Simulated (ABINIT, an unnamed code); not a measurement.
# Quasiparticle gap of KF (Carobbiite) in ABINIT, part 2 of 3

How does a plane-wave GW calculation on KF (Carobbiite) run from the first input to the gap?

ABINIT 10.8.3.22 (patched build); LDA and many-body steps on it, plane waves. Known limits of the many-body steps: not at the basis limit; coarse k mesh.

So far. Step 2 (Ground state): The gap is direct, at Γ.

**3. Bands along the symmetry lines**

Level of this step: DFT, LDA, plane waves, norm-conserving pseudopotentials (ABINIT).

Levels along a band path, at the cheap level, show where the edges lie and whether the meshes to come will hold them.

Contents of run.abi:

```
acell 3*1.0 Angstrom
rprim 
  -0.000000000000 2.671850000000 2.671850000000
  2.671850000000 -0.000000000000 2.671850000000
  2.671850000000 2.671850000000 0.000000000000
ntypat 2
znucl 19 9
natom 2
typat 1 2
xred 
  0.000000000000 0.000000000000 0.000000000000
  0.500000000000 0.500000000000 0.500000000000
pp_dirpath "pseudos"
pseudos "K.upf, F.upf"
ecut 36
iscf -2
irdden 1
kptopt 0
nkpt 50
kpt 
  0.00000000 0.00000000 0.00000000
  0.06250000 0.00000000 0.06250000
  0.12500000 0.00000000 0.12500000
  0.18750000 0.00000000 0.18750000
  0.25000000 0.00000000 0.25000000
  0.31250000 0.00000000 0.31250000
  0.37500000 0.00000000 0.37500000
  0.43750000 0.00000000 0.43750000
  0.50000000 0.00000000 0.50000000
  0.51562500 0.03125000 0.51562500
  0.53125000 0.06250000 0.53125000
  0.54687500 0.09375000 0.54687500
  0.56250000 0.12500000 0.56250000
  0.57812500 0.15625000 0.57812500
  0.59375000 0.18750000 0.59375000
  0.60937500 0.21875000 0.60937500
  0.62500000 0.25000000 0.62500000
  0.37500000 0.37500000 0.75000000
  0.32812500 0.32812500 0.65625000
  0.28125000 0.28125000 0.56250000
  0.23437500 0.23437500 0.46875000
  0.18750000 0.18750000 0.37500000
  0.14062500 0.14062500 0.28125000
  0.09375000 0.09375000 0.18750000
  0.04687500 0.04687500 0.09375000
  0.00000000 0.00000000 0.00000000
  0.06250000 0.06250000 0.06250000
  0.12500000 0.12500000 0.12500000
  0.18750000 0.18750000 0.18750000
  0.25000000 0.25000000 0.25000000
  0.31250000 0.31250000 0.31250000
  0.37500000 0.37500000 0.37500000
  0.43750000 0.43750000 0.43750000
  0.50000000 0.50000000 0.50000000
  0.50000000 0.46875000 0.53125000
  0.50000000 0.43750000 0.56250000
  0.50000000 0.40625000 0.59375000
  0.50000000 0.37500000 0.62500000
  0.50000000 0.34375000 0.65625000
  0.50000000 0.31250000 0.68750000
  0.50000000 0.28125000 0.71875000
  0.50000000 0.25000000 0.75000000
  0.50000000 0.21875000 0.71875000
  0.50000000 0.18750000 0.68750000
  0.50000000 0.15625000 0.65625000
  0.50000000 0.12500000 0.62500000
  0.50000000 0.09375000 0.59375000
  0.50000000 0.06250000 0.56250000
  0.50000000 0.03125000 0.53125000
  0.50000000 0.00000000 0.50000000
istwfk *1
nband 15
nbdbuf 2
tolwfr 1e-08
nstep 40
prtwf 0
prtvol 0
indata_prefix "in"
outdata_prefix "out"
tmpdata_prefix "tmp"
```

Run with:

```console
$ abinit run.abi > log
```

Numbers of over 12 decimals in the logs are rounded to 6 here.

The log of the run:

```text
.Version 10.8.3.22 of ABINIT. v10.8.2 released Aug 2026.

 Symmetries : space group Fm -3 m (#225); Bravais cF (face-center cubic)
[... echo of the input left out ...]
== DATASET  1 ==================================================================
-   mpi_nproc: 1, omp_nthreads: -1 (-1 if OMP is not activated)

--- !DatasetInfo
iteration_state: {dtset: 1, }
dimensions: {natom: 2, nkpt: 50, mband: 15, nsppol: 1, nspinor: 1, nspden: 1, mpw: 2693, }
cutoff_energies: {ecut:  36.0, pawecutdg:  -1.0, }
electrons: {nelect:   1.60000000E+01, charge:   0.00000000E+00, occopt:   1.00000000E+00, tsmear:   1.00000000E-02, }

 Real(R)+Recip(G) space primitive vectors, cartesian coordinates (Bohr,Bohr^-1):
 R(1)=  0.0000000  5.0490647  5.0490647  G(1)= -0.0990282  0.0990282  0.0990282
 R(2)=  5.0490647  0.0000000  5.0490647  G(2)=  0.0990282 -0.0990282  0.0990282
 R(3)=  5.0490647  5.0490647  0.0000000  G(3)=  0.0990282  0.0990282 -0.0990282
 Unit cell volume ucvol=  2.5743217E+02 bohr^3
 Angles (23,13,12)=  6.00000000E+01  6.00000000E+01  6.00000000E+01 degrees

 getcut: wavevector=  0.0000  0.0000  0.0000  ngfft=  40  40  40
         ecut(hartree)=     36.000   => boxcut(ratio)=   2.07404

--- Pseudopotential description ------------------------------------------------
- K Generated using ONCVPSP code by D. R. Hamann
- 19.00000   9.00000  180309                  znucl, zion, pspdat
12 -1012 2 -1 2170                            pspcod,pspxc,lmax,lloc,mmax
     nproj     2     2     2
  pspatm : epsatm=    8.21740868
         --- l  ekb(1:nproj) -->
             0   10.940065    0.829722
             1    4.437415    0.568178
             2   -3.386874   -1.066382
 pspatm: atomic psp has been read  and splines computed

- F Generated using ONCVPSP code by D. R. Hamann
-  9.00000   7.00000  201202                  znucl, zion, pspdat
12 -1012 2 -1 824                             pspcod,pspxc,lmax,lloc,mmax
     nproj     2     2     1
  pspatm : epsatm=    4.94580260
         --- l  ekb(1:nproj) -->
[...]
2   -2.364936
 pspatm: atomic psp has been read  and splines computed

--------------------------------------------------------------------------------

================================================================================
 prteigrs : about to open file out_EIG
 Non-SCF case, kpt    1 (  0.00000  0.00000  0.00000), residuals and eigenvalues=
  3.13E-09  1.22E-09  4.87E-09  5.10E-09  9.98E-09  5.20E-09  7.49E-09  3.12E-09
  2.75E-09  5.02E-09  9.36E-09  3.32E-09  6.39E-09  8.62E-09  5.42E-09
 -9.5408E-01 -6.7957E-01 -3.4519E-01 -3.4519E-01 -3.4519E-01 -1.1226E-02
 -1.1226E-02 -1.1226E-02  2.0271E-01  3.7626E-01  3.7626E-01  3.7626E-01
[...]
Non-SCF case, kpt    2 (  0.06250  0.00000  0.06250), residuals and eigenvalues=
  5.02E-09  2.05E-09  1.45E-09  4.87E-09  9.04E-09  5.76E-09  4.50E-09  7.52E-09
[...]
4.23E-09  2.80E-09  4.28E-09  7.26E-09  7.54E-09  6.79E-09  2.89E-09  5.18E-09
  1.21E-09  7.12E-09  1.96E-09  7.26E-09  8.13E-09  3.33E-09  5.89E-09
[...]
Non-SCF case, kpt   49 (  0.50000  0.03125  0.53125), residuals and eigenvalues=
[...]
Non-SCF case, kpt   50 (  0.50000  0.00000  0.50000), residuals and eigenvalues=
[...]
-9.4945E-01 -6.8026E-01 -3.6746E-01 -3.5357E-01 -3.5357E-01 -1.8911E-02
 -1.3197E-02 -1.3197E-02  2.8062E-01  3.6158E-01  4.0778E-01  4.8537E-01
[...]
--- !ResultsGS
iteration_state: {dtset: 1, }
comment   : Summary of ground state results
lattice_vectors:
- [ -0.0000000,   5.0490647,   5.0490647, ]
- [  5.0490647,  -0.0000000,   5.0490647, ]
- [  5.0490647,   5.0490647,   0.0000000, ]
lattice_lengths: [   7.14046,    7.14046,    7.14046, ]
lattice_angles: [ 60.000,  60.000,  60.000, ] # degrees, (23, 13, 12)
lattice_volume:   2.5743217E+02
convergence: {deltae:  0.000E+00, res2:  0.000E+00, residm:  9.976E-09, diffor:  0.000E+00, }
etotal    :  -5.46143363E+01
entropy   :   0.00000000E+00
fermie    :  -1.12255201E-02
cartesian_stress_tensor: null
pressure_GPa: null
xred      :
- [  0.0000E+00,   0.0000E+00,   0.0000E+00,  K]
- [  5.0000E-01,   5.0000E-01,   5.0000E-01,  F]
cartesian_forces: null
force_length_stats: {min: null, max: null, mean: null, }

 Integrated electronic density in atomic spheres:
 ------------------------------------------------
 Atom  Sphere_radius  Integrated_density
[...]
================================================================================

 ----iterations are completed or convergence reached----

 Mean square residual over all n,k,spin=   53.570E-10; max=  99.758E-10
 reduced coordinates (array xred) for    2 atoms
       0.000000000000      0.000000000000      0.000000000000
       0.500000000000      0.500000000000      0.500000000000

 cartesian coordinates (angstrom) at end:
    1      0.000000     0.000000     0.000000
    2      2.671850     2.671850     2.671850
 length scales=  1.889726125908  1.889726125908  1.889726125908 bohr
              =  1.000000000000  1.000000000000  1.000000000000 angstroms
 prteigrs : about to open file out_EIG
 Eigenvalues (hartree) for nkpt=  50  k points:
 kpt#   1, nband= 15, wtk=  1.00000, kpt=  0.0000  0.0000  0.0000 (reduced coord)
[...]
kpt#   2, nband= 15, wtk=  1.00000, kpt=  0.0625  0.0000  0.0625 (reduced coord)
[...]
kpt#   3, nband= 15, wtk=  1.00000, kpt=  0.1250  0.0000  0.1250 (reduced coord)
[...]
kpt#  49, nband= 15, wtk=  1.00000, kpt=  0.5000  0.0313  0.5313 (reduced coord)
  -0.94945   -0.68030   -0.36733   -0.35370   -0.35338   -0.01889   -0.01373   -0.01331
   0.28166    0.36269    0.40593    0.48537    0.50908    0.51071    0.55910
 kpt#  50, nband= 15, wtk=  1.00000, kpt=  0.5000  0.0000  0.5000 (reduced coord)
  -0.94945   -0.68026   -0.36746   -0.35357   -0.35357   -0.01891   -0.01320   -0.01320
   0.28062    0.36158    0.40778    0.48537    0.50907    0.50907    0.56150

== END DATASET(S) ==============================================================
================================================================================

 -outvars: echo values of variables after computation  --------
            nband          15
             nkpt          50
          spgroup         225
 [... the other variables as echoed above ...]

 Calculation completed.
```

This step gave:

- gap: 5.822 eV
- k of the valence top: 0, 0, 0
- k of the conduction bottom: 0, 0, 0
- least direct gap: 5.822 eV

The gap is 5.822 eV, as in the run before at this level.

Electronic bands along the path, in eV, zero at the top of the highest filled band; v1 is the highest filled band, c1 the lowest empty one:

```
    point     v4     v3     v2     v1    c1     c2     c3     c4
        Γ  -9.09   0.00   0.00   0.00  5.82  10.54  10.54  10.54
  halfway  -9.20  -0.51  -0.05  -0.05  7.65   8.94  12.02  12.02
        X  -9.32  -0.21  -0.05  -0.05  7.94  10.14  11.40  13.51
  halfway  -9.30  -0.21  -0.14  -0.10  8.16  10.38  11.06  13.51
        U  -9.25  -0.35  -0.20  -0.19  8.69  10.43  10.93  13.48
jump to K  -9.25  -0.35  -0.20  -0.19  8.69  10.43  10.93  13.48
  halfway  -9.09  -0.57  -0.29  -0.09  7.89   9.60  11.53  11.61
        Γ  -9.09   0.00   0.00   0.00  5.82  10.54  10.54  10.54
  halfway  -9.11  -0.46  -0.18  -0.18  7.35   9.87  11.29  11.29
        L  -9.13  -0.84  -0.36  -0.36  8.80  10.24  11.96  11.96
  halfway  -9.16  -0.60  -0.29  -0.26  9.13   9.80  11.55  12.61
        W  -9.18  -0.42  -0.16  -0.16  9.47   9.47  11.08  13.22
  halfway  -9.25  -0.24  -0.20  -0.09  8.38  10.57  10.73  13.46
        X  -9.32  -0.21  -0.05  -0.05  7.94  10.14  11.40  13.51
```

The electronic bands as a text plot (rows in eV, shown from -8.0 to 11.8 only):

```
   11.4 |    +     +++++   ++++++++        +++++     +++++++   ++
   10.6 |++++         +++++        ++++++++      +++        +++++
    9.8 |  +++     +++     ++++++++++      ++++++   +++++++++
    8.9 |     ++  +      +++++++                ++++++++   ++
    8.1 |       +++++++++       +            +++             ++++
    7.3 |    +++                 ++         +
    6.5 |  ++                      ++    +++
    5.6 |++                          ++++
    4.8 |
    4.0 |
    3.1 |
    2.3 |
    1.5 |
    0.7 |
   -0.2 |********************************************************
   -1.0 |                   *****            **********
   -1.8 |
   -2.6 |
   -3.5 |
   -4.3 |
   -5.1 |
   -5.9 |
   -6.8 |
   -7.6 |
         Γ           X  U|K            Γ         L        W     X
```

**4. Empty states on the mesh, 4×4×4 mesh, 102 bands**

The sums over transitions need many empty states on a uniform mesh; this step solves for them.

Contents of run.abi:

```
acell 3*1.0 Angstrom
rprim 
  -0.000000000000 2.671850000000 2.671850000000
  2.671850000000 -0.000000000000 2.671850000000
  2.671850000000 2.671850000000 0.000000000000
ntypat 2
znucl 19 9
natom 2
typat 1 2
xred 
  0.000000000000 0.000000000000 0.000000000000
  0.500000000000 0.500000000000 0.500000000000
pp_dirpath "pseudos"
pseudos "K.upf, F.upf"
ecut 36
ngkpt 4 4 4
nshiftk 1
shiftk 0 0 0
kptopt 1
chksymbreak 0
iscf -2
irdden 1
istwfk *1
nband 102
nbdbuf 8
tolwfr 1e-09
nstep 60
prtvol 0
indata_prefix "in"
outdata_prefix "out"
tmpdata_prefix "tmp"
```

Run with:

```console
$ abinit run.abi > log
```

The log of the run:

```text
.Version 10.8.3.22 of ABINIT. v10.8.2 released Aug 2026.

 Symmetries : space group Fm -3 m (#225); Bravais cF (face-center cubic)
[... echo of the input left out ...]
== DATASET  1 ==================================================================
-   mpi_nproc: 1, omp_nthreads: -1 (-1 if OMP is not activated)

--- !DatasetInfo
iteration_state: {dtset: 1, }
dimensions: {natom: 2, nkpt: 8, mband: 102, nsppol: 1, nspinor: 1, nspden: 1, mpw: 2685, }
cutoff_energies: {ecut:  36.0, pawecutdg:  -1.0, }
electrons: {nelect:   1.60000000E+01, charge:   0.00000000E+00, occopt:   1.00000000E+00, tsmear:   1.00000000E-02, }

 Real(R)+Recip(G) space primitive vectors, cartesian coordinates (Bohr,Bohr^-1):
 R(1)=  0.0000000  5.0490647  5.0490647  G(1)= -0.0990282  0.0990282  0.0990282
 R(2)=  5.0490647  0.0000000  5.0490647  G(2)=  0.0990282 -0.0990282  0.0990282
 R(3)=  5.0490647  5.0490647  0.0000000  G(3)=  0.0990282  0.0990282 -0.0990282
 Unit cell volume ucvol=  2.5743217E+02 bohr^3
 Angles (23,13,12)=  6.00000000E+01  6.00000000E+01  6.00000000E+01 degrees

 getcut: wavevector=  0.0000  0.0000  0.0000  ngfft=  40  40  40
         ecut(hartree)=     36.000   => boxcut(ratio)=   2.07404

--- Pseudopotential description ------------------------------------------------
- K Generated using ONCVPSP code by D. R. Hamann
- 19.00000   9.00000  180309                  znucl, zion, pspdat
12 -1012 2 -1 2170                            pspcod,pspxc,lmax,lloc,mmax
     nproj     2     2     2
  pspatm : epsatm=    8.21740868
         --- l  ekb(1:nproj) -->
             0   10.940065    0.829722
             1    4.437415    0.568178
             2   -3.386874   -1.066382
 pspatm: atomic psp has been read  and splines computed

- F Generated using ONCVPSP code by D. R. Hamann
-  9.00000   7.00000  201202                  znucl, zion, pspdat
12 -1012 2 -1 824                             pspcod,pspxc,lmax,lloc,mmax
     nproj     2     2     1
  pspatm : epsatm=    4.94580260
         --- l  ekb(1:nproj) -->
[...]
2   -2.364936
 pspatm: atomic psp has been read  and splines computed

--------------------------------------------------------------------------------

================================================================================
 prteigrs : about to open file out_EIG
 Non-SCF case, kpt    1 (  0.00000  0.00000  0.00000), residuals and eigenvalues=
  5.86E-10  2.94E-10  2.44E-10  5.82E-10  8.39E-10  6.70E-11  4.94E-10  6.06E-10
  1.91E-10  1.62E-10  3.69E-10  4.86E-10  3.64E-10  6.37E-10  1.10E-10  1.45E-10
  2.80E-10  6.99E-10  3.21E-11  2.22E-10  3.23E-10  9.61E-11  3.00E-10  4.35E-10
[...]
5.08E-10  1.25E-05  5.31E-09  1.76E-08  2.34E-06  7.87E-10
 -9.5408E-01 -6.7957E-01 -3.4519E-01 -3.4519E-01 -3.4519E-01 -1.1226E-02
 -1.1226E-02 -1.1226E-02  2.0271E-01  3.7626E-01  3.7626E-01  3.7626E-01
[...]
3.6065E+00  3.6067E+00  3.6143E+00  3.6143E+00  3.6145E+00  3.6167E+00
 prteigrs : prtvol=0 or 1, do not print more k-points.

--- !ResultsGS
iteration_state: {dtset: 1, }
comment   : Summary of ground state results
lattice_vectors:
- [ -0.0000000,   5.0490647,   5.0490647, ]
- [  5.0490647,  -0.0000000,   5.0490647, ]
- [  5.0490647,   5.0490647,   0.0000000, ]
lattice_lengths: [   7.14046,    7.14046,    7.14046, ]
lattice_angles: [ 60.000,  60.000,  60.000, ] # degrees, (23, 13, 12)
lattice_volume:   2.5743217E+02
convergence: {deltae:  0.000E+00, res2:  0.000E+00, residm:  9.920E-10, diffor:  0.000E+00, }
etotal    :  -5.46143363E+01
entropy   :   0.00000000E+00
fermie    :  -1.12255201E-02
cartesian_stress_tensor: null
pressure_GPa: null
xred      :
- [  0.0000E+00,   0.0000E+00,   0.0000E+00,  K]
- [  5.0000E-01,   5.0000E-01,   5.0000E-01,  F]
cartesian_forces: null
force_length_stats: {min: null, max: null, mean: null, }

 Integrated electronic density in atomic spheres:
 ------------------------------------------------
 Atom  Sphere_radius  Integrated_density
[...]
================================================================================

 ----iterations are completed or convergence reached----

 Mean square residual over all n,k,spin=   41.303E-11; max=  99.201E-11
 reduced coordinates (array xred) for    2 atoms
       0.000000000000      0.000000000000      0.000000000000
       0.500000000000      0.500000000000      0.500000000000

 cartesian coordinates (angstrom) at end:
    1      0.000000     0.000000     0.000000
    2      2.671850     2.671850     2.671850
 length scales=  1.889726125908  1.889726125908  1.889726125908 bohr
              =  1.000000000000  1.000000000000  1.000000000000 angstroms
 prteigrs : about to open file out_EIG
 Eigenvalues (hartree) for nkpt=   8  k points:
 kpt#   1, nband=102, wtk=  0.01563, kpt=  0.0000  0.0000  0.0000 (reduced coord)
[...]
3.36694    3.40322    3.40322    3.40322    3.46240    3.46240    3.51763    3.51763
   3.51763    3.53051    3.53051    3.53051    3.60214    3.60214    3.60215    3.60655
   3.60655    3.60672    3.61427    3.61427    3.61451    3.61670
 prteigrs : prtvol=0 or 1, do not print more k-points.

== END DATASET(S) ==============================================================
================================================================================

 -outvars: echo values of variables after computation  --------
            nband         102
             nkpt           8
          spgroup         225
 [... the other variables as echoed above ...]

 Calculation completed.
```

This step gave:

| Property | Result |
| --- | --- |
| gap | 5.822 eV |
| k of the valence top | 0, 0, 0 |
| k of the conduction bottom | 0, 0, 0 |
| least direct gap | 5.822 eV |
| k points computed | 8 |
| lowest point of the top converged band, above the valence top | 93.5193 eV |

On this mesh the gap is 5.822 eV.

**5. Screening, 4×4×4 mesh, 94 bands, screening to 176.9 eV**

The RPA dielectric matrix is built and inverted for each q.

This step: RPA screening on LDA, plane waves, norm-conserving pseudopotentials.

Changes to run.abi since step 4:

```diff
@@ -20,10 +20,11 @@
 chksymbreak 0
-iscf -2
-irdden 1
 istwfk *1
-nband 102
-nbdbuf 8
-tolwfr 1e-09
-nstep 60
-prtvol 0
+occopt 1
+irdwfk 1
+optdriver 3
+nband 94
+ecuteps 6.5
+inclvkb 2
+awtr 1
+symchi 1
 indata_prefix "in"
```

Run with:

```console
$ abinit run.abi > log
```

The log of the run:

```text
.Version 10.8.3.22 of ABINIT. v10.8.2 released Aug 2026.

 Symmetries : space group Fm -3 m (#225); Bravais cF (face-center cubic)
[... echo of the input left out ...]
== DATASET  1 ==================================================================
-   mpi_nproc: 1, omp_nthreads: -1 (-1 if OMP is not activated)

--- !DatasetInfo
iteration_state: {dtset: 1, }
dimensions: {natom: 2, nkpt: 8, mband: 94, nsppol: 1, nspinor: 1, nspden: 1, mpw: 2685, }
cutoff_energies: {ecut:  36.0, pawecutdg:  -1.0, }
electrons: {nelect:   1.60000000E+01, charge:   0.00000000E+00, occopt:   1.00000000E+00, tsmear:   1.00000000E-02, }

 SCREENING: Calculation of the susceptibility and dielectric matrices

 Based on a program developped by R.W. Godby, V. Olevano, G. Onida, and L. Reining.
 Incorporated in ABINIT by V. Olevano, G.-M. Rignanese, and M. Torrent.
.Using double precision arithmetic ; gwpc =  8

[... cell and pseudopotentials left out ...]
--------------------------------------------------------------------------------

 ==== K-mesh for the wavefunctions ====
 Number of points in the irreducible wedge :     8
[... list of points left out ...]
 Together with 48 symmetry operations and time-reversal symmetry
 yields    64 points in the full Brillouin Zone.

 ==== Q-mesh for the screening function ====
 Number of points in the irreducible wedge :     8
[... list of points left out ...]
 Together with 48 symmetry operations and time-reversal symmetry
 yields    64 points in the full Brillouin Zone.

 setmesh: FFT mesh size selected  =    27x   27x   27
          total number of points  =        19683

 vcoul_init : cutoff-mode = AUXILIARY_FUNCTION
 q-points for optical limit:   1
     1)      0.000010    0.000020    0.000030

- screening: taking advantage of time-reversal symmetry
- Maximum band index for partially occupied states nbvw = 8
- Remaining bands to be divided among processors   nbcw = 86
- Number of bands treated by each node ~86

 Number of electrons calculated from density =   16.0000; Expected =   16.0000
 average of density, n =  0.062152
 r_s =    1.5661
 omega_plasma =   24.0483 [eV]

 calculating chi0 at frequencies [eV] :
  1    0.000000E+00    0.000000E+00
  2    0.000000E+00    2.404829E+01

--------------------------------------------------------------------------------
  q-point number  1        q = ( 0.000000, 0.000000, 0.000000) [r.l.u.]
--------------------------------------------------------------------------------
[... chi0 elements left out ...]
 For q-point:  0.000010 0.000020 0.000030
  dielectric constant =   1.9554
  dielectric constant without local fields =   2.1678

  Average fulfillment of the sum rule on Im[epsilon] for q-point    1 :     65.35  [%]
[... wings left out ...]
  q-point number  2        q = ( 0.250000, 0.000000, 0.000000) [r.l.u.]
--------------------------------------------------------------------------------
[... chi0 elements left out ...]
  Average fulfillment of the sum rule on Im[epsilon] for q-point    2 :     74.89  [%]

 [... 6 further q-points ...]
```

Numbers from this step:

```
ε∞ with local fields, on this mesh, along the program's q direction : 1.955
the same without local fields                                       : 2.168
plasma frequency                                                    : 24.05 eV
plane waves in the screening matrix                                 : 181
```

Local fields lower ε∞ by 10 %. On a Γ-centred mesh this coarse the value itself is usually too large, while a short band sum pulls it down.

(Continued in part 3 of 3.)

[Paths, hosts, dates, memory and timing lines, banners, echoed tables and standing remarks are left out of the program output.]

[Logs are printed without paths, hosts, clocks, repeated set-up lines and the standing remarks that a program may print on its own settings, such as how far it seeks lower states.]

[Runs of the session that timed out or met a known fault of the program may be left out.]

[Hosts, paths, dates, database ids (printed as entryN), source tags and the programs' standing remarks are cut or masked in the printed files.]

[G0W0 gaps are taken among the corrected bands and points alone; a level outside them can change the order at an edge.]

[Where the unnamed code stands beside ABINIT at settings called matched, ABINIT's density can come from a denser mesh and the files from another edition; pairs whose starting gaps differed by over 0.03 eV were left out, so agreement reads better than it is.]
